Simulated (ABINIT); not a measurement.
**Beyond one shot: BAs (F-43m)**

Aim: iterate the self-energy on BAs (F-43m) and follow the gap from cycle to cycle.

Method: LDA and many-body steps on it, plane waves, in ABINIT 10.8.3.

**What was measured.**

- Gap 1.82 eV: indirect optical gap from absorption edge; UV-visible absorption; 300 K; bulk crystal (single crystal grown by chemical vapor transport) (“Basic Physical Properties of Cubic Boron Arsenide”, 2019, arxiv:1911.11281).

- Gap 4.12 eV: direct gap from square of absorption coefficient, average of two samples; spectroscopic ellipsometry; 300 K; bulk crystal (CVT-grown opaque bulk crystals) (“Optical properties of cubic boron arsenide”, 2019, arxiv:1911.04914).

- Gap 2.02 eV: indirect gap from square root of absorption coefficient, average of three samples; transmission and reflection spectroscopy; 300 K; bulk crystal (CVT-grown platelets about 10 um thick) (“Optical properties of cubic boron arsenide”, 2019, arxiv:1911.04914).

## (1) The starting structure

It takes space group F-43m (No. 216, cubic). Conventional cell: a = 4.777 Å, b = 4.777 Å, c = 4.777 Å, α = 90.00°, β = 90.00°, γ = 90.00°. Nearest to B lie 4 As at 2.07 Å. Nearest to As lie 4 B at 2.07 Å. Farther neighbours are not listed.

The cell and positions come from the Crystallography Open Database and are kept as given unless a step says otherwise.

## (2) Empty states on the mesh, 4×4×4 mesh, 37 bands

This step: ABINIT 10.8.3; DFT, LDA, plane waves, norm-conserving pseudopotentials.

The sums over transitions need many empty states on a uniform mesh; this step solves for them.

run.abi reads:

```
acell 3*1.0 Angstrom
rprim 
  -0.000000000000 2.388500000000 2.388500000000
  2.388500000000 -0.000000000000 2.388500000000
  2.388500000000 2.388500000000 -0.000000000000
ntypat 2
znucl 5 33
natom 2
typat 1 2
xred 
  0.000000000000 0.000000000000 0.000000000000
  0.250000000000 0.250000000000 0.250000000000
pp_dirpath "pseudos"
pseudos "B.upf, As.upf"
ecut 44
ngkpt 4 4 4
nshiftk 1
shiftk 0 0 0
kptopt 1
chksymbreak 0
iscf -2
irdden 1
istwfk *1
nband 37
nbdbuf 4
tolwfr 1e-09
nstep 60
prtvol 0
indata_prefix "in"
outdata_prefix "out"
tmpdata_prefix "tmp"
```

Run with:

```console
> OMP_NUM_THREADS=1 mpirun -n 4 abinit run.abi > log
```

Numbers of over 12 decimals in the logs are rounded to 6 here.

The program printed:

```text
.Version 10.8.3 of ABINIT. v10.8.2 released Aug 2026.

 Symmetries : space group F-4 3 m (#216); Bravais cF (face-center cubic)
[... echo of the input left out ...]
== DATASET  1 ==================================================================
-   mpi_nproc: 4, omp_nthreads: 1 (-1 if OMP is not activated)

--- !DatasetInfo
iteration_state: {dtset: 1, }
dimensions: {natom: 2, nkpt: 8, mband: 37, nsppol: 1, nspinor: 1, nspden: 1, mpw: 2637, }
cutoff_energies: {ecut:  44.0, pawecutdg:  -1.0, }
[...]
0.45588    0.62946    0.77267    0.77267    0.81267    0.81267    0.81267    0.97176
   1.37048    1.37048    1.37048    1.63874    1.63874    1.63874    1.66300    1.66300
   1.66300    1.69513    1.69513    2.06444    2.10166
 prteigrs : prtvol=0 or 1, do not print more k-points.

== END DATASET(S) ==============================================================
================================================================================

 -outvars: echo values of variables after computation  --------
            nband          37
             nkpt           8
          spgroup         216
 [... the other variables as echoed above ...]

 Calculation completed.
```

It took 4.7 s on 4 MPI ranks of Intel Xeon Platinum 8488C (Sapphire Rapids), shared host; peak memory 0.29 GiB; 18 s of CPU time.

Numbers from this step:

```
gap                                                           : 1.346 eV
k of the valence top                                          : 0, 0, 0
k of the conduction bottom                                    : 0.5, 0.5, 0
least direct gap                                              : 3.259 eV
k points computed                                             : 8
lowest point of the top converged band, above the valence top : 35.76 eV
```

On this mesh the gap is 1.346 eV.

The density comes from a self-consistent run that is not shown.

## (3) Screening, 4×4×4 mesh, 33 bands, screening to 108.8 eV

The RPA dielectric matrix is built and inverted for each q.

This step: RPA screening on LDA, plane waves, norm-conserving pseudopotentials.

run.abi: that of step 2 with these lines changed.

```diff
@@ -20,10 +20,11 @@
 chksymbreak 0
-iscf -2
-irdden 1
 istwfk *1
-nband 37
-nbdbuf 4
-tolwfr 1e-09
-nstep 60
-prtvol 0
+occopt 1
+irdwfk 1
+optdriver 3
+nband 33
+ecuteps 4
+inclvkb 2
+awtr 1
+symchi 1
 indata_prefix "in"
```

The program printed:

```text
.Version 10.8.3 of ABINIT. v10.8.2 released Aug 2026.

 Symmetries : space group F-4 3 m (#216); Bravais cF (face-center cubic)
[... echo of the input left out ...]
== DATASET  1 ==================================================================
-   mpi_nproc: 4, omp_nthreads: 1 (-1 if OMP is not activated)

--- !DatasetInfo
iteration_state: {dtset: 1, }
dimensions: {natom: 2, nkpt: 8, mband: 33, nsppol: 1, nspinor: 1, nspden: 1, mpw: 2637, }
cutoff_energies: {ecut:  44.0, pawecutdg:  -1.0, }
electrons: {nelect:   2.60000000E+01, charge:   0.00000000E+00, occopt:   1.00000000E+00, tsmear:   1.00000000E-02, }

 SCREENING: Calculation of the susceptibility and dielectric matrices

 Based on a program developped by R.W. Godby, V. Olevano, G. Onida, and L. Reining.
 Incorporated in ABINIT by V. Olevano, G.-M. Rignanese, and M. Torrent.
.Using double precision arithmetic ; gwpc =  8

[... cell and pseudopotentials left out ...]
--------------------------------------------------------------------------------

 ==== K-mesh for the wavefunctions ====
 Number of points in the irreducible wedge :     8
[... list of points left out ...]
 Together with 24 symmetry operations and time-reversal symmetry
 yields    64 points in the full Brillouin Zone.

 ==== Q-mesh for the screening function ====
 Number of points in the irreducible wedge :     8
[... list of points left out ...]
 Together with 24 symmetry operations and time-reversal symmetry
 yields    64 points in the full Brillouin Zone.

 setmesh: FFT mesh size selected  =    25x   25x   25
          total number of points  =        15625

 vcoul_init : cutoff-mode = AUXILIARY_FUNCTION
 q-points for optical limit:   1
     1)      0.000010    0.000020    0.000030

- screening: taking advantage of time-reversal symmetry
- Maximum band index for partially occupied states nbvw = 13
- Remaining bands to be divided among processors   nbcw = 20
- Number of bands treated by each node ~5

 Number of electrons calculated from density =   26.0000; Expected =   26.0000
 average of density, n =  0.141374
 r_s =    1.1908
 omega_plasma =   36.2695 [eV]

 calculating chi0 at frequencies [eV] :
  1    0.000000E+00    0.000000E+00
  2    0.000000E+00    3.626946E+01

--------------------------------------------------------------------------------
  q-point number  1        q = ( 0.000000, 0.000000, 0.000000) [r.l.u.]
--------------------------------------------------------------------------------
[... chi0 elements left out ...]
 For q-point:  0.000010 0.000020 0.000030
  dielectric constant =  14.1836
  dielectric constant without local fields =  15.5382

  Average fulfillment of the sum rule on Im[epsilon] for q-point    1 :     21.27  [%]
[... wings left out ...]
  q-point number  2        q = ( 0.250000, 0.000000, 0.000000) [r.l.u.]
--------------------------------------------------------------------------------
[... chi0 elements left out ...]
  Average fulfillment of the sum rule on Im[epsilon] for q-point    2 :     31.43  [%]

 [... 6 further q-points ...]
```

The job ended after 4 s (4 MPI ranks; peak memory 0.48 GiB).

Numbers from this step:

| Quantity | Value |
| --- | --- |
| ε∞ with local fields, on this mesh, along the program's q direction | 14.18 |
| the same without local fields | 15.54 |
| plasma frequency | 36.27 eV |
| plane waves in the screening matrix | 65 |

Local fields lower ε∞ by 9 %. On a Γ-centred mesh this coarse the value itself is usually too large, while a short band sum pulls it down.

## (4) G0W0

The self-energy is evaluated for the states that the input lists, and the levels follow from it, in one-shot runs by the linearised quasiparticle equation.

This step: G0W0 on LDA, plane waves, norm-conserving pseudopotentials.

run.abi: that of step 3 with these lines changed.

```diff
@@ -23,8 +23,17 @@
 irdwfk 1
-optdriver 3
+optdriver 4
 nband 33
+gwcalctyp 0
+ecutsigx 44
+symsigma 1
+nkptgw 2
+kptgw 
+  0.0000000000 0.0000000000 0.0000000000
+  0.5000000000 0.5000000000 0.0000000000
+bdgw 
+  11 16
+  12 15
 ecuteps 4
-inclvkb 2
-awtr 1
-symchi 1
+irdscr 1
+ppmodel 1
 indata_prefix "in"
```

The program printed:

```text
.Version 10.8.3 of ABINIT. v10.8.2 released Aug 2026.

 Symmetries : space group F-4 3 m (#216); Bravais cF (face-center cubic)
[... echo of the input left out ...]
== DATASET  1 ==================================================================
-   mpi_nproc: 4, omp_nthreads: 1 (-1 if OMP is not activated)

--- !DatasetInfo
iteration_state: {dtset: 1, }
dimensions: {natom: 2, nkpt: 8, mband: 33, nsppol: 1, nspinor: 1, nspden: 1, mpw: 2637, }
cutoff_energies: {ecut:  44.0, pawecutdg:  -1.0, }
electrons: {nelect:   2.60000000E+01, charge:   0.00000000E+00, occopt:   1.00000000E+00, tsmear:   1.00000000E-02, }

 SIGMA: Calculation of the GW corrections

 Based on a program developped by R.W. Godby, V. Olevano, G. Onida, and L. Reining.
 Incorporated in ABINIT by V. Olevano, G.-M. Rignanese, and M. Torrent.
.Using double precision arithmetic ; gwpc =  8

[... cell and pseudopotentials left out ...]
--------------------------------------------------------------------------------

 ==== K-mesh for the wavefunctions ====
 Number of points in the irreducible wedge :     8
[... list of points left out ...]
 Together with 24 symmetry operations and time-reversal symmetry
 yields    64 points in the full Brillouin Zone.

 ==== Q-mesh for screening function ====
 Number of points in the irreducible wedge :     8
[... list of points left out ...]
 Together with 24 symmetry operations and time-reversal symmetry
 yields    64 points in the full Brillouin Zone.

 vcoul_init : cutoff-mode = AUXILIARY_FUNCTION
 q-points for optical limit:   1
     1)      0.000010    0.000020    0.000030
 setmesh: FFT mesh size selected  =    40x   40x   40
          total number of points  =        64000

 Number of electrons calculated from density =   26.0000; Expected =   26.0000
 average of density, n =  0.141374
 r_s =    1.1908
 omega_plasma =   36.2695 [eV]

 === KS Band Gaps ===
  >>>> For spin  1
   Minimum direct gap =   3.2594 [eV], located at k-point      :   0.0000  0.0000  0.0000
   Fundamental gap    =   1.3465 [eV], Top of valence bands at :   0.0000  0.0000  0.0000
                                       Bottom of conduction at :   0.5000  0.5000  0.0000
 SIGMA fundamental parameters:
 PLASMON POLE MODEL  1
 number of plane-waves for SigmaX                 2637
 number of plane-waves for SigmaC and W             65
 number of plane-waves for wavefunctions          2637
 number of bands                                    33
 number of independent spin polarizations            1
 number of spinorial components                      1
 number of k-points in IBZ                           8
 number of q-points in IBZ                           8
 number of symmetry operations                      24
 number of k-points in BZ                           64
 number of q-points in BZ                           64
 number of frequencies for dSigma/dE                 9
 frequency step for dSigma/dE [eV]                0.25
 number of omega for Sigma on real axis              0
 max omega for Sigma on real axis  [eV]           0.00
 zcut for avoiding poles [eV]                     0.10

 EPSILON^-1 parameters (SCR file):
 dimension of the eps^-1 matrix on file             65
 dimension of the eps^-1 matrix used                65
 number of plane-waves for wavefunctions          2637
 number of bands                                    33
 number of q-points in IBZ                           8
 number of frequencies                               2
 number of real frequencies                          1
 number of imag frequencies                          1

 matrix elements of self-energy operator (all in [eV])

 Perturbative Calculation

--- !SelfEnergy_ee
iteration_state: {dtset: 1, }
kpoint     : [   0.000,    0.000,    0.000, ]
spin       : 1
KS_gap     :    3.259
QP_gap     :    4.137
Delta_QP_KS:    0.878
data: !SigmaeeData |
     Band     E0 <VxcDFT>   SigX SigC(E0)      Z dSigC/dE  Sig(E)    E-E0       E
       11   7.764 -14.387 -15.770   1.738   0.809  -0.236 -14.100   0.287   8.051
       12   7.764 -14.387 -15.770   1.738   0.809  -0.236 -14.100   0.287   8.051
       13   7.764 -14.387 -15.770   1.738   0.809  -0.236 -14.100   0.287   8.051
       14  11.023 -13.343  -8.221  -3.687   0.811  -0.232 -12.178   1.165  12.188
       15  11.023 -13.343  -8.221  -3.687   0.811  -0.232 -12.178   1.165  12.188
       16  11.023 -13.343  -8.221  -3.687   0.811  -0.232 -12.178   1.165  12.188

--- !SelfEnergy_ee
iteration_state: {dtset: 1, }
kpoint     : [   0.500,    0.500,    0.000, ]
spin       : 1
KS_gap     :    5.416
QP_gap     :    6.293
Delta_QP_KS:    0.877
data: !SigmaeeData |
     Band     E0 <VxcDFT>   SigX SigC(E0)      Z dSigC/dE  Sig(E)    E-E0       E
       12   3.694 -13.323 -16.271   2.908   0.792  -0.262 -13.355  -0.032   3.662
       13   3.694 -13.323 -16.271   2.908   0.792  -0.262 -13.355  -0.032   3.662
       14   9.110 -11.676  -6.936  -3.712   0.822  -0.217 -10.831   0.845   9.955
       15   9.205 -11.404  -6.839  -3.719   0.818  -0.223 -10.712   0.692   9.897

== END DATASET(S) ==============================================================
================================================================================

 -outvars: echo values of variables after computation  --------
           etotal      0.0000000000E+00
            nband          33
             nkpt           8
          spgroup         216
 [... the other variables as echoed above ...]

 Calculation completed.
```

Wall time 2.8 s (4 MPI ranks); peak memory 0.15 GiB.

Numbers from this step:

```
G0W0 gap on the points computed              : 1.846 eV
starting gap on the mesh                     : 1.346 eV
k of the valence top                         : 0, 0, 0
k of the conduction bottom                   : 0.5, 0.5, 0
Z at the valence top                         : 0.809
Z at the conduction bottom                   : 0.818
least direct G0W0 gap on the computed points : 4.137 eV
```

The gap on the mesh goes from 1.35 eV to 1.85 eV, a correction of +0.50 eV.

## (5) QSGW, cycle 1

This step: QSGW on LDA, plane waves, norm-conserving pseudopotentials.

run.abi: that of step 4 with these lines changed.

```diff
@@ -25,12 +25,24 @@
 nband 33
-gwcalctyp 0
+gwcalctyp 28
 ecutsigx 44
-symsigma 1
-nkptgw 2
+symsigma 0
+nkptgw 8
 kptgw 
   0.0000000000 0.0000000000 0.0000000000
+  0.2500000000 0.0000000000 0.0000000000
+  0.5000000000 0.0000000000 0.0000000000
+  0.2500000000 0.2500000000 0.0000000000
+  0.5000000000 0.2500000000 0.0000000000
+  -0.2500000000 0.2500000000 0.0000000000
   0.5000000000 0.5000000000 0.0000000000
+  -0.2500000000 0.5000000000 0.2500000000
 bdgw 
-  11 16
-  12 15
+  11 23
+  11 23
+  11 23
+  11 23
+  11 23
+  11 23
+  11 23
+  11 23
 ecuteps 4
@@ -38,2 +50,3 @@
 ppmodel 1
+rhoqpmix 0.3
 indata_prefix "in"
```

The program printed:

```text
.Version 10.8.3 of ABINIT. v10.8.2 released Aug 2026.

 Symmetries : space group F-4 3 m (#216); Bravais cF (face-center cubic)
[... echo of the input left out ...]
== DATASET  1 ==================================================================
-   mpi_nproc: 4, omp_nthreads: 1 (-1 if OMP is not activated)

--- !DatasetInfo
iteration_state: {dtset: 1, }
dimensions: {natom: 2, nkpt: 8, mband: 33, nsppol: 1, nspinor: 1, nspden: 1, mpw: 2637, }
cutoff_energies: {ecut:  44.0, pawecutdg:  -1.0, }
electrons: {nelect:   2.60000000E+01, charge:   0.00000000E+00, occopt:   1.00000000E+00, tsmear:   1.00000000E-02, }

 SIGMA: Calculation of the GW corrections

 Based on a program developped by R.W. Godby, V. Olevano, G. Onida, and L. Reining.
 Incorporated in ABINIT by V. Olevano, G.-M. Rignanese, and M. Torrent.
.Using double precision arithmetic ; gwpc =  8

[... cell and pseudopotentials left out ...]
--------------------------------------------------------------------------------

 ==== K-mesh for the wavefunctions ====
 Number of points in the irreducible wedge :     8
[... list of points left out ...]
 Together with 24 symmetry operations and time-reversal symmetry
 yields    64 points in the full Brillouin Zone.

 ==== Q-mesh for screening function ====
 Number of points in the irreducible wedge :     8
[... list of points left out ...]
 Together with 24 symmetry operations and time-reversal symmetry
 yields    64 points in the full Brillouin Zone.

 vcoul_init : cutoff-mode = AUXILIARY_FUNCTION
 q-points for optical limit:   1
     1)      0.000010    0.000020    0.000030
 setmesh: FFT mesh size selected  =    40x   40x   40
          total number of points  =        64000

 Number of electrons calculated from density =   26.0000; Expected =   26.0000
[...]
spin       : 1
KS_gap     :    5.416
QP_gap     :    6.485
Delta_QP_KS:    1.068
data: !SigmaeeData |
     Band     E_DFT   <VxcDFT>   E(N-1)  <Hhartree>   SigX  SigC[E(N-1)]    Z     dSigC/dE  Sig[E(N)]  DeltaE  E(N)_pert E(N)_diago
[...]
--- !SelfEnergy_ee
iteration_state: {dtset: 1, }
kpoint     : [  -0.250,    0.500,    0.250, ]
spin       : 1
KS_gap     :   10.412
QP_gap     :   11.687
Delta_QP_KS:    1.275
data: !SigmaeeData |
     Band     E_DFT   <VxcDFT>   E(N-1)  <Hhartree>   SigX  SigC[E(N-1)]    Z     dSigC/dE  Sig[E(N)]  DeltaE  E(N)_pert E(N)_diago
[...]
22    30.307   -12.144    30.307    42.451    -4.234    -7.066     1.000     0.000   -11.300     0.844    31.151    31.169
       23    30.676   -10.406    30.676    41.082    -2.924    -7.002     1.000     0.000    -9.926     0.480    31.156    31.174

 New Fermi energy :        3.336687E-01 Ha ,    9.079589E+00 eV

 === QP Band Gaps ===
  >>>> For spin  1
   Minimum direct gap =   4.3492 [eV], located at k-point      :   0.0000  0.0000  0.0000
   Fundamental gap    =   1.9344 [eV], Top of valence bands at :   0.0000  0.0000  0.0000
                                       Bottom of conduction at :   0.5000  0.5000  0.0000

 writing QP data on file : out_QPS

 Convergence of QP corrections
 >>>>> For spin  1 <<<<<
.  kptgw no:  1; Maximum DeltaE = (  41.082   0.000) for band index:  9
.  kptgw no:  2; Maximum DeltaE = (   0.973  -0.006) for band index:  5
.  kptgw no:  3; Maximum DeltaE = (  -0.466   0.011) for band index: 11
[...]
.  kptgw no:  7; Maximum DeltaE = (   1.611   0.016) for band index:  7
.  kptgw no:  8; Maximum DeltaE = (   1.703   0.003) for band index:  9

== END DATASET(S) ==============================================================
================================================================================

 -outvars: echo values of variables after computation  --------
           etotal      0.0000000000E+00
            nband          33
             nkpt           8
          spgroup         216
 [... the other variables as echoed above ...]

 Calculation completed.
```

Elapsed: 40 s, on 4 MPI ranks; peak memory 0.96 GiB; 2.7 min of CPU time.

Numbers from this step:

| Item | Value |
| --- | --- |
| quasiparticle gap on the mesh | 1.935 eV |
| gap of the density functional on the mesh | 1.346 eV |
| k of the valence top | 0, 0, 0 |
| k of the conduction bottom | 0.5, 0.5, 0 |
| Z at the valence top | 1 |
| Z at the conduction bottom | 1 |
| least direct quasiparticle gap on the computed points | 4.35 eV |

Against G0W0 in ABINIT (4×4×4 mesh, 33 bands, screening to 108.8 eV, Godby-Needs plasmon pole), the gap moves by +0.089 eV.

(Part 1 of 3 ends here.)

[Paths, hosts, dates, memory and timing lines, banners, echoed tables and standing remarks are left out of the program output.]

[Logs are printed without paths, hosts, clocks, repeated set-up lines and the standing remarks that a program may print on its own settings, such as how far it seeks lower states.]

[Runs of the session that timed out or met a known fault of the program may be left out.]

[Hosts, paths, dates, database ids (printed as entryN), source tags and the programs' standing remarks are cut or masked in the printed files.]

[G0W0 gaps are taken among the corrected bands and points alone; a level outside them can change the order at an edge.]

[Where the unnamed code stands beside ABINIT at settings called matched, ABINIT's density can come from a denser mesh and the files from another edition; pairs whose starting gaps differed by over 0.03 eV were left out, so agreement reads better than it is.]
